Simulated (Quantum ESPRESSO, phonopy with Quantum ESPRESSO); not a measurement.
# Grüneisen parameters and expansion of CaF2 (Fm-3m)

Which modes of CaF2 drive its thermal expansion?

What experiment has found for this phase:
- heat capacity C_P per formula unit 68.7 J/mol/K near room temperature (given in “High-Throughput Prediction of Finite-Temperature Properties using the Quasi-Harmonic Approximation”, 2016, arXiv:1603.06924)

Method: DFT LDA, scalar-relativistic, plane waves, GBRV ultrasoft pseudopotentials, in Quantum ESPRESSO 7.5.

Most raw output is cut from this account.

## Step 1: The starting structure

The structure is cubic, space group Fm-3m (No. 225). Conventional cell: a = 5.462 Å, b = 5.462 Å, c = 5.462 Å, α = 90.00°, β = 90.00°, γ = 90.00°. Nearest to Ca lie 8 F at 2.37 Å. F has 4 Ca at 2.37 Å nearest. Farther neighbours and most contacts between anions are not listed.

## Step 2: A first coarse run

Before spending time, one coarse run tells the gap and the pressure of the starting cell.

probe.in

```
&control
   calculation = 'scf'
   prefix = 'x'
   outdir = './tmp'
   pseudo_dir = './pseudo'
   tprnfor = .true.
   tstress = .true.
   verbosity = 'high'
/
&system
   ibrav = 0
   nat = 3
   ntyp = 2
   ecutwfc = 45.0
   ecutrho = 270.0
   occupations = 'smearing'
   smearing = 'gaussian'
   degauss = 0.01
/
&electrons
   conv_thr = 1.0d-07
   mixing_beta = 0.7
   electron_maxstep = 100
/
ATOMIC_SPECIES
 Ca     40.0780  Ca.upf
 F      18.9984  F.upf
CELL_PARAMETERS angstrom
     0.000000000    2.731000000    2.731000000
     2.731000000    0.000000000    2.731000000
     2.731000000    2.731000000    0.000000000
ATOMIC_POSITIONS crystal
 Ca     0.000000000   0.000000000   0.000000000
 F      0.250000000   0.250000000   0.250000000
 F      0.750000000   0.750000000   0.750000000
K_POINTS automatic
 6 6 6 0 0 0
```

The run is started by

```sh
> OMP_NUM_THREADS=1 mpirun -n 8 pw.x -nk 8 -in probe.in > probe.out
```

Wall time 3.4 s (8 MPI ranks of Intel Xeon at 2.70GHz, shared host); 24 s of CPU time.

Numbers from this step:

```yaml
volume_per_atom: 13.58 Å³
pressure: -6.392 GPa
gap_on_the_k_mesh: 6.903 eV
```

The start is under -6.4 GPa at this level and looks like an insulator or semiconductor on this mesh.

## Step 3: Relaxation

Phonons are second derivatives about a minimum, so cell and atoms are relaxed first, inside the symmetry of the start.

relax.in

```
&control
   calculation = 'vc-relax'
   prefix = 'x'
   outdir = './tmp'
   pseudo_dir = './pseudo'
   tprnfor = .true.
   tstress = .true.
   forc_conv_thr = 2.0d-05
   etot_conv_thr = 1.0d-07
   nstep = 40
/
&system
   ibrav = 0
   nat = 3
   ntyp = 2
   ecutwfc = 45.0
   ecutrho = 270.0
   occupations = 'fixed'
   nbnd = 14
/
&electrons
   conv_thr = 1.0d-11
   mixing_beta = 0.7
   electron_maxstep = 100
/
&ions
/
&cell
   press_conv_thr = 0.1
/
ATOMIC_SPECIES
 Ca     40.0780  Ca.upf
 F      18.9984  F.upf
CELL_PARAMETERS angstrom
     0.000000000    2.731000000    2.731000000
     2.731000000    0.000000000    2.731000000
     2.731000000    2.731000000    0.000000000
ATOMIC_POSITIONS crystal
 Ca     0.000000000   0.000000000   0.000000000
 F      0.250000000   0.250000000   0.250000000
 F      0.750000000   0.750000000   0.750000000
K_POINTS automatic
 8 8 8 0 0 0
```

The run is started by

```sh
> OMP_NUM_THREADS=1 mpirun -n 8 pw.x -nk 8 -in relax.in > relax.out
```

Elapsed: 16 s, on 8 MPI ranks; 2.1 min of CPU time.

Step by step:

| step | energy less that of the first step (eV) | largest force (eV/Å) | volume (Å³) |
| --- | --- | --- | --- |
| 1 | 0.0000 | 0.0000 | 40.74 |
| 2 | -0.0433 | 0.0000 | 39.41 |
| 3 | -0.0634 | 0.0000 | 37.54 |
| 4 | -0.0639 | 0.0000 | 37.79 |
| 5 | -0.0639 | 0.0000 | 37.77 |
| 6 | -0.0639 | 0.0000 | 37.77 |
| 7 | -0.0634 | 0.0000 | 37.77 |

| conventional cell, symmetrised | before | after | change |
| --- | --- | --- | --- |
| a (Å) | 5.462 | 5.326 | -2.5 % |
| b (Å) | 5.462 | 5.326 | -2.5 % |
| c (Å) | 5.462 | 5.326 | -2.5 % |
| volume (Å³/atom) | 13.58 | 12.59 | -7.3 % |

The relaxed structure:

```xyz
3
Lattice="0.0000 2.6630 2.6630 2.6630 0.0000 2.6630 2.6630 2.6630 0.0000" Properties=species:S:1:pos:R:3 pbc="T T T"
Ca    0.0000    0.0000    0.0000
F     1.3315    1.3315    1.3315
F     3.9945    3.9945    3.9945
```

Numbers from this step:

| Item | Value |
| --- | --- |
| volume per atom | 12.59 Å³ |
| pressure | -0.009 GPa |
| gap on the k-mesh | 7.356 eV |

After the last step pw.x solved the final cell once more on a basis chosen for it, which moves the energy without moving the atoms.

## Step 4: Ground state at this cell

A tight ground state at this cell gives the energy of this member; its pressure is the stress at this cutoff, which can carry an offset from the finite basis.

scf.in

```
&control
   calculation = 'scf'
   prefix = 'x'
   outdir = './tmp'
   pseudo_dir = './pseudo'
   tprnfor = .true.
   tstress = .true.
/
&system
   ibrav = 0
   nat = 3
   ntyp = 2
   ecutwfc = 45.0
   ecutrho = 270.0
   occupations = 'fixed'
   nbnd = 14
/
&electrons
   conv_thr = 1.0d-12
   mixing_beta = 0.7
   electron_maxstep = 100
/
ATOMIC_SPECIES
 Ca     40.0780  Ca.upf
 F      18.9984  F.upf
CELL_PARAMETERS angstrom
     0.000000000    2.663030350    2.663030350
     2.663030350    0.000000000    2.663030350
     2.663030350    2.663030350    0.000000000
ATOMIC_POSITIONS crystal
 Ca     0.000000000   0.000000000   0.000000000
 F      0.250000000   0.250000000   0.250000000
 F      0.750000000   0.750000000   0.750000000
K_POINTS automatic
 8 8 8 0 0 0
```

The run is started by

```sh
> OMP_NUM_THREADS=1 mpirun -n 8 pw.x -nk 8 -in scf.in > scf.out
```

Run time: 5.5 s. Hardware: 8 MPI ranks; 40 s of CPU time.

On a basis chosen for the relaxed cell the pressure is -0.009 GPa, small enough for phonons.

## Step 5: Born charges and dielectric tensor

In a polar crystal the Born charges and ε∞ give the long-range dipole term that a finite supercell misses. They are those of this k-mesh and were not tested on a denser one; where the gap is small they converge slowly, and the LO modes with them.

ph.in

```
phonons
&inputph
   prefix = 'x'
   outdir = './tmp'
   fildyn = 'x.dyn'
   tr2_ph = 1.0d-18
   epsil = .true.
/
0.000000000 0.000000000 0.000000000
```

scf.in is that of step 4.

The run is started by

```sh
> OMP_NUM_THREADS=1 mpirun -n 8 ph.x -nk 8 -in ph.in > ph.out
```

It took 71 s on 8 MPI ranks.

ε∞:

```
2.36 0.00 0.00
0.00 2.36 0.00
0.00 0.00 2.36
```

Born charge (rows field, columns displacement), before the sum rule (e), principal values of the symmetric part by kind of site:

| atom | atoms with these values | low | middle | high | mean |
| --- | --- | --- | --- | --- | --- |
| Ca1 | 1 | 2.38 | 2.38 | 2.38 | 2.38 |
| F2 | 2 | -1.19 | -1.19 | -1.19 | -1.19 |

In full for F2:

```
-1.19  0.00  0.00
 0.00 -1.19  0.00
 0.00  0.00 -1.19
```

The Born charges sum to zero within 0.0011 e; the rest is removed before use. Acoustic frequencies in this log differ from zero by the error of the sum rule, which ph.x does not impose.

## Step 6: Forces on a displaced cell

One atom (for the harmonic constants) or a pair of atoms (for the cubic ones) is moved by a few hundredths of an ångström; the forces on all atoms give a column of force constants. The threshold is tight because the forces are small.

System of this step: CaF2. The structure is orthorhombic, space group Imm2 (No. 44). The conventional cell has a = 7.532 Å, b = 10.652 Å, c = 7.532 Å, α = 90.00°, β = 90.00°, γ = 90.00°. Ca has 8 F at 2.29 to 2.32 Å nearest. Nearest to Ca lie 8 F at 2.31 Å. Ca has 8 F at 2.31 Å nearest. F has 4 Ca at 2.29 to 2.31 Å nearest. Farther neighbours and most contacts between anions are not listed.

disp-00001.in

```
&control
   calculation = 'scf'
   prefix = 'x'
   outdir = './tmp'
   pseudo_dir = './pseudo'
   tprnfor = .true.
   disk_io = 'none'
/
&system
   ibrav = 0
   nat = 24
   ntyp = 2
   ecutwfc = 45.0
   ecutrho = 270.0
   occupations = 'fixed'
   nbnd = 98
/
&electrons
   conv_thr = 1.0d-11
   mixing_beta = 0.7
   electron_maxstep = 100
/
ATOMIC_SPECIES
 Ca     40.0780  Ca.upf
 F      18.9984  F.upf
CELL_PARAMETERS angstrom
     0.000000000    5.326060700    5.326060700
     5.326060700    0.000000000    5.326060700
     5.326060700    5.326060700    0.000000000
ATOMIC_POSITIONS crystal
 Ca     0.002655271   0.000000000   0.000000000
 Ca     0.500000000   0.000000000   0.000000000
 Ca     0.000000000   0.500000000   0.000000000
 Ca     0.500000000   0.500000000   0.000000000
 Ca     0.000000000   0.000000000   0.500000000
 Ca     0.500000000   0.000000000   0.500000000
 Ca     0.000000000   0.500000000   0.500000000
 Ca     0.500000000   0.500000000   0.500000000
 F      0.125000000   0.125000000   0.125000000
 F      0.625000000   0.125000000   0.125000000
 F      0.125000000   0.625000000   0.125000000
 F      0.625000000   0.625000000   0.125000000
 F      0.125000000   0.125000000   0.625000000
 F      0.625000000   0.125000000   0.625000000
 F      0.125000000   0.625000000   0.625000000
 F      0.625000000   0.625000000   0.625000000
 F      0.375000000   0.375000000   0.375000000
 F      0.875000000   0.375000000   0.375000000
 F      0.375000000   0.875000000   0.375000000
 F      0.875000000   0.875000000   0.375000000
 F      0.375000000   0.375000000   0.875000000
 F      0.875000000   0.375000000   0.875000000
 F      0.375000000   0.875000000   0.875000000
 F      0.875000000   0.875000000   0.875000000
K_POINTS automatic
 3 3 3 0 0 0
```

The run is started by

```sh
> OMP_NUM_THREADS=1 mpirun -n 4 pw.x -nk 4 -in disp-00001.in > disp-00001.out
```

It took 2.5 min on 4 MPI ranks; 10 min of CPU time.

This step gave:

```yaml
gap_on_the_k_mesh: 7.355 eV
```

Force by atom:

| atom | x (eV/Å) | y (eV/Å) | z (eV/Å) | size |
| --- | --- | --- | --- | --- |
| Ca1 | 0.000 | -0.128 | -0.128 | 0.181 |
| Ca2 | 0.000 | 0.042 | 0.042 | 0.060 |
| Ca3 | 0.023 | -0.015 | 0.019 | 0.033 |
| Ca4 | -0.023 | 0.019 | -0.015 | 0.033 |
| Ca5 | 0.023 | 0.019 | -0.015 | 0.033 |
| Ca6 | -0.023 | -0.015 | 0.019 | 0.033 |
| Ca7 | 0.000 | -0.003 | -0.003 | 0.005 |
| Ca8 | 0.000 | 0.002 | 0.002 | 0.002 |
| F9 | 0.008 | 0.017 | 0.017 | 0.026 |
| F10 | -0.006 | 0.014 | 0.014 | 0.021 |
| F11 | 0.000 | 0.009 | 0.009 | 0.012 |
| F12 | 0.000 | -0.005 | -0.005 | 0.007 |
| F13 | 0.000 | 0.009 | 0.009 | 0.012 |
| F14 | 0.000 | -0.005 | -0.005 | 0.007 |
| F15 | -0.005 | 0.000 | 0.000 | 0.005 |
| F16 | 0.005 | 0.000 | 0.000 | 0.005 |
| F17 | 0.005 | 0.000 | 0.000 | 0.005 |
| F18 | -0.005 | 0.000 | 0.000 | 0.005 |
| F19 | 0.000 | -0.005 | -0.005 | 0.007 |
| F20 | 0.000 | 0.009 | 0.009 | 0.012 |
| F21 | 0.000 | -0.005 | -0.005 | 0.007 |
| F22 | 0.000 | 0.009 | 0.009 | 0.012 |
| F23 | -0.008 | 0.017 | 0.017 | 0.026 |
| F24 | 0.006 | 0.014 | 0.014 | 0.021 |

At this level the gap is 7.35 eV on the k-mesh of the self-consistent run, which can miss the band edges.

## Step 7: Forces on a displaced cell

disp-00002.in, as its differences from disp-00001.in of step 6:

```diff
@@ -30,3 +30,3 @@
 ATOMIC_POSITIONS crystal
- Ca     0.002655271   0.000000000   0.000000000
+ Ca     0.000000000   0.000000000   0.000000000
  Ca     0.500000000   0.000000000   0.000000000
@@ -38,3 +38,3 @@
  Ca     0.500000000   0.500000000   0.500000000
- F      0.125000000   0.125000000   0.125000000
+ F      0.127655271   0.125000000   0.125000000
  F      0.625000000   0.125000000   0.125000000
```

The run is started by

```sh
> OMP_NUM_THREADS=1 mpirun -n 4 pw.x -nk 4 -in disp-00002.in > disp-00002.out
```

Run time: 3.7 min. Hardware: 4 MPI ranks; 15 min of CPU time.

## Step 8: Lattice dynamics at this volume, V/V0 1

This step: DFT LDA, scalar-relativistic, plane waves, GBRV ultrasoft pseudopotentials (phonopy with Quantum ESPRESSO 4.10.0 / 7.5).

Run time: 3.7 min. Hardware: 8 threads; 25 min of CPU time.

Numbers from this step:

```yaml
point_group: m-3m
highest_frequency: 487.4 cm⁻¹
debye_temperature_from_the_second_moment: 525 K
lowest_frequency_on_the_path: 0 cm⁻¹
zero_point_energy: 0.1507 eV/cell
```

Phonopy, LO-TO term from ph.x's tensors. Phonon branches along the path, in cm⁻¹:

| point | branch 1 | branch 2 | branch 3 | branch 4 | branch 5 | branch 6 | branch 7 | branch 8 | branch 9 |
| --- | --- | --- | --- | --- | --- | --- | --- | --- | --- |
| Γ | 0 | 0 | 0 | 279 | 279 | 339 | 339 | 339 | 487 |
| halfway | 118 | 118 | 212 | 251 | 251 | 268 | 349 | 349 | 460 |
| X | 160 | 198 | 198 | 202 | 202 | 335 | 351 | 351 | 405 |
| halfway | 164 | 196 | 208 | 211 | 215 | 326 | 348 | 349 | 401 |
| U | 174 | 189 | 224 | 231 | 251 | 303 | 341 | 346 | 389 |
| jump to K | 174 | 189 | 224 | 231 | 251 | 303 | 341 | 346 | 389 |
| halfway | 131 | 131 | 206 | 250 | 299 | 301 | 317 | 347 | 433 |
| Γ | 0 | 0 | 0 | 279 | 279 | 339 | 339 | 339 | 487 |
| halfway | 106 | 106 | 177 | 281 | 281 | 325 | 325 | 328 | 447 |
| L | 146 | 146 | 276 | 294 | 294 | 302 | 302 | 350 | 354 |
| halfway | 171 | 195 | 220 | 249 | 294 | 304 | 305 | 362 | 370 |
| W | 180 | 191 | 214 | 259 | 259 | 300 | 300 | 374 | 376 |
| halfway | 168 | 198 | 206 | 219 | 231 | 318 | 336 | 357 | 396 |
| X | 160 | 198 | 198 | 202 | 202 | 335 | 351 | 351 | 405 |

Harmonic. Thermo, by row:

| T (K) | F_vib (meV/atom) | S (J/mol-atom/K) | C_V (J/mol-atom/K) |
| --- | --- | --- | --- |
| 0 | 50.22 | 0 | 0 |
| 50 | 50.15 | 0.588 | 1.91 |
| 100 | 49.08 | 4 | 8.98 |
| 150 | 45.77 | 8.82 | 14.75 |
| 200 | 39.95 | 13.58 | 18.21 |
| 250 | 31.78 | 17.89 | 20.27 |
| 300 | 21.5 | 21.7 | 21.54 |
| 350 | 9.36 | 25.09 | 22.36 |
| 400 | -4.44 | 28.11 | 22.93 |
| 450 | -19.73 | 30.84 | 23.33 |
| 500 | -36.36 | 33.31 | 23.62 |
| 550 | -54.22 | 35.58 | 23.84 |
| 600 | -73.2 | 37.66 | 24.01 |
| 650 | -93.22 | 39.59 | 24.15 |
| 700 | -114.2 | 41.38 | 24.25 |
| 750 | -136.1 | 43.06 | 24.34 |
| 800 | -158.8 | 44.63 | 24.41 |
| 850 | -182.3 | 46.11 | 24.47 |
| 900 | -206.6 | 47.51 | 24.52 |
| 950 | -231.6 | 48.84 | 24.56 |
| 1000 | -257.2 | 50.1 | 24.6 |

Phonopy on the run's constants, 19x19x19 mesh, Gaussian sigma 3.7 cm⁻¹. The modes by wavenumber; read off at these points; values in 1/cm⁻¹/cell:

| wavenumber (cm⁻¹) | Ca | F |
| --- | --- | --- |
| -10.0 | 0 | 0 |
| 0.0 | 2.0e-5 | 2.0e-5 |
| 10.0 | 0 | 0 |
| 20.0 | 8.6e-5 | 7.6e-5 |
| 30.0 | 1.3e-4 | 1.3e-4 |
| 40.0 | 4.0e-4 | 3.6e-4 |
| 50.0 | 4.7e-4 | 4.3e-4 |
| 60.0 | 8.4e-4 | 7.4e-4 |
| 70.0 | 0.00107 | 9.3e-4 |
| 80.0 | 0.00177 | 0.00148 |
| 90.0 | 0.00184 | 0.00151 |
| 100.0 | 0.00318 | 0.00246 |
| 110.0 | 0.00351 | 0.00268 |
| 120.0 | 0.00458 | 0.00320 |
| 130.0 | 0.00737 | 0.00499 |
| 140.0 | 0.00939 | 0.00552 |
| 150.0 | 0.0137 | 0.00747 |
| 160.0 | 0.0151 | 0.00965 |
| 163.6 | 0.0155 | 0.0113 |
| 170.0 | 0.0151 | 0.0138 |
| 180.0 | 0.0152 | 0.0224 |
| 183.2 | 0.0152 | 0.0238 |
| 190.0 | 0.0137 | 0.0204 |
| 200.0 | 0.00937 | 0.0155 |
| 210.0 | 0.00628 | 0.0130 |
| 220.0 | 0.00584 | 0.0150 |
| 230.0 | 0.0102 | 0.0204 |
| 240.0 | 0.0139 | 0.0216 |
| 250.0 | 0.0159 | 0.0252 |
| 252.0 | 0.0159 | 0.0256 |
| 260.0 | 0.0138 | 0.0246 |
| 270.0 | 0.0152 | 0.0237 |
| 280.0 | 0.0149 | 0.0235 |
| 290.0 | 0.0197 | 0.0245 |
| 294.6 | 0.0209 | 0.0227 |
| 300.0 | 0.0170 | 0.0227 |
| 310.0 | 0.00981 | 0.0256 |
| 320.0 | 0.00566 | 0.0240 |
| 330.0 | 0.00334 | 0.0272 |
| 340.0 | 0.00235 | 0.0411 |
| 347.0 | 0.00308 | 0.0503 |
| 350.0 | 0.00325 | 0.0495 |
| 360.0 | 0.00167 | 0.0250 |
| 370.0 | 0.00121 | 0.0127 |
| 380.0 | 0.00198 | 0.0161 |
| 390.0 | 0.00229 | 0.0125 |
| 400.0 | 0.00250 | 0.0105 |
| 410.0 | 0.00261 | 0.00740 |
| 420.0 | 0.00271 | 0.00546 |
| 430.0 | 0.00249 | 0.00422 |
| 440.0 | 0.00231 | 0.00345 |
| 450.0 | 0.00211 | 0.00282 |
| 460.0 | 0.00177 | 0.00219 |
| 470.0 | 0.00138 | 0.00159 |
| 480.0 | 8.4e-4 | 9.3e-4 |
| 490.0 | 1.1e-4 | 1.3e-4 |
| 500.0 | 0 | 0 |

No LO-TO term. The modes at Γ (shares of kinetic energy by element, %):

| mode | frequency (cm⁻¹) | symmetry | Ca % | F % |
| --- | --- | --- | --- | --- |
| 1 | 0.0 | T1u | 51 | 49 |
| 2 | 0.0 | T1u | 51 | 49 |
| 3 | 0.0 | T1u | 51 | 49 |
| 4 | 278.9 | T1u | 49 | 51 |
| 5 | 278.9 | T1u | 49 | 51 |
| 6 | 278.9 | T1u | 49 | 51 |
| 7 | 339.2 | T2g | 0 | 100 |
| 8 | 339.2 | T2g | 0 | 100 |
| 9 | 339.2 | T2g | 0 | 100 |

Displacements in mode 4 (278.9 cm⁻¹), the largest set to 1:
```
Ca1  0.95 -0.14 -0.17
F2  -1.00  0.14  0.18
F3  -1.00  0.14  0.18
```

Displacements in mode 8 (339.2 cm⁻¹), the largest set to 1:
```
Ca1  0.00  0.00  0.00
F2   1.00  0.04  0.22
F3  -1.00 -0.04 -0.22
```

No mode is imaginary beyond numerical noise along the path.

The time given is that of the 2 pw.x runs on displaced cells behind this step.

## Step 9: Self-consistent run, V/V0 1.015

This step: DFT LDA, scalar-relativistic, plane waves, GBRV ultrasoft pseudopotentials (Quantum ESPRESSO 7.5).

System of this step: CaF2. It takes space group Fm-3m (No. 225, cubic). The conventional cell has a = 5.353 Å, b = 5.353 Å, c = 5.353 Å, α = 90.00°, β = 90.00°, γ = 90.00°. Ca has 8 F at 2.32 Å nearest. F has 4 Ca at 2.32 Å nearest. Farther neighbours and most contacts between anions are not listed.

scf.in, as its differences from that of step 5:

```diff
@@ -26,5 +26,5 @@
 CELL_PARAMETERS angstrom
-     0.000000000    2.663030350    2.663030350
-     2.663030350    0.000000000    2.663030350
-     2.663030350    2.663030350    0.000000000
+     0.000000000    2.676279475    2.676279475
+     2.676279475    0.000000000    2.676279475
+     2.676279475    2.676279475    0.000000000
 ATOMIC_POSITIONS crystal
```

The run is started by

```sh
> OMP_NUM_THREADS=1 mpirun -n 8 pw.x -nk 8 -in scf.in > scf.out
```

The job ended after 5.3 s (8 MPI ranks; 39 s of CPU time).

At this level the gap is 7.26 eV on the k-mesh of the self-consistent run, which can miss the band edges.

## Step 10: Born charges and dielectric tensor

ph.in is that of step 5.

scf.in is that of step 9.

The run is started by

```sh
> OMP_NUM_THREADS=1 mpirun -n 8 ph.x -nk 8 -in ph.in > ph.out
```

Run time: 69 s. Hardware: 8 MPI ranks.

ε∞:

```
2.35 0.00 0.00
0.00 2.35 0.00
0.00 0.00 2.35
```

The Born charges sum to zero within 0.0011 e; the rest is removed before use. Acoustic frequencies in this log differ from zero by the error of the sum rule, which ph.x does not impose.

## Step 11: A displaced supercell

System of this step: CaF2. The structure is orthorhombic, space group Imm2 (No. 44). The conventional cell has a = 7.570 Å, b = 10.705 Å, c = 7.570 Å, α = 90.00°, β = 90.00°, γ = 90.00°. Nearest to Ca lie 8 F at 2.30 to 2.33 Å. Nearest to Ca lie 8 F at 2.32 Å. Ca has 8 F at 2.32 Å nearest. F has 4 Ca at 2.30 to 2.32 Å nearest. Farther neighbours and most contacts between anions are not listed.

disp-00001.in, as its differences from that of step 6:

```diff
@@ -26,7 +26,7 @@
 CELL_PARAMETERS angstrom
-     0.000000000    5.326060700    5.326060700
-     5.326060700    0.000000000    5.326060700
-     5.326060700    5.326060700    0.000000000
+     0.000000000    5.352558951    5.352558951
+     5.352558951    0.000000000    5.352558951
+     5.352558951    5.352558951    0.000000000
 ATOMIC_POSITIONS crystal
- Ca     0.002655271   0.000000000   0.000000000
+ Ca     0.002642126   0.000000000   0.000000000
  Ca     0.500000000   0.000000000   0.000000000
```

The run is started by

```sh
> OMP_NUM_THREADS=1 mpirun -n 4 pw.x -nk 4 -in disp-00001.in > disp-00001.out
```

The job ended after 2.3 min (4 MPI ranks).

## Step 12: Phonons, V/V0 1.015

This step: DFT LDA, scalar-relativistic, plane waves, GBRV ultrasoft pseudopotentials (phonopy with Quantum ESPRESSO 4.10.0 / 7.5).

Wall time 3.3 min (8 threads).

Phonopy, LO-TO term from ph.x's tensors. Phonon branches along the path, in cm⁻¹:

| point | branch 1 | branch 2 | branch 3 | branch 4 | branch 5 | branch 6 | branch 7 | branch 8 | branch 9 |
| --- | --- | --- | --- | --- | --- | --- | --- | --- | --- |
| Γ | 0 | 0 | 0 | 268 | 268 | 331 | 331 | 331 | 479 |
| halfway | 115 | 115 | 208 | 242 | 242 | 260 | 339 | 339 | 452 |
| X | 151 | 194 | 194 | 195 | 195 | 329 | 341 | 341 | 398 |
| halfway | 156 | 193 | 200 | 203 | 211 | 320 | 338 | 340 | 393 |
| U | 166 | 186 | 216 | 224 | 245 | 296 | 331 | 338 | 381 |
| jump to K | 166 | 186 | 216 | 224 | 245 | 296 | 331 | 338 | 381 |
| halfway | 128 | 130 | 200 | 242 | 290 | 291 | 307 | 339 | 426 |
| Γ | 0 | 0 | 0 | 268 | 268 | 331 | 331 | 331 | 479 |
| halfway | 104 | 104 | 171 | 271 | 271 | 317 | 317 | 321 | 439 |
| L | 145 | 145 | 265 | 286 | 286 | 292 | 292 | 342 | 351 |
| halfway | 168 | 192 | 212 | 241 | 284 | 294 | 298 | 355 | 362 |
| W | 172 | 183 | 209 | 257 | 257 | 289 | 289 | 365 | 368 |
| halfway | 160 | 190 | 202 | 215 | 223 | 311 | 326 | 348 | 388 |
| X | 151 | 194 | 194 | 195 | 195 | 329 | 341 | 341 | 398 |

No mode is imaginary beyond numerical noise along the path. The highest zone-centre mode (no LO–TO term) moved by -2.4 % for a volume change of +1.5 %.

The time given is that of the 2 pw.x runs on displaced cells behind this step.

(Continued in part 2 of 3.)

[Logs are printed without paths, hosts, clocks, repeated set-up lines and the standing remarks that a program may print on its own settings, such as how far it seeks lower states.]

[Hosts, paths, dates, database ids (printed as entryN), source tags and the programs' standing remarks are cut or masked in the printed files.]

[A step with changed settings may run another functional than the one named; its input shows which.]

[Of the runs on displaced cells, only some may be shown.]
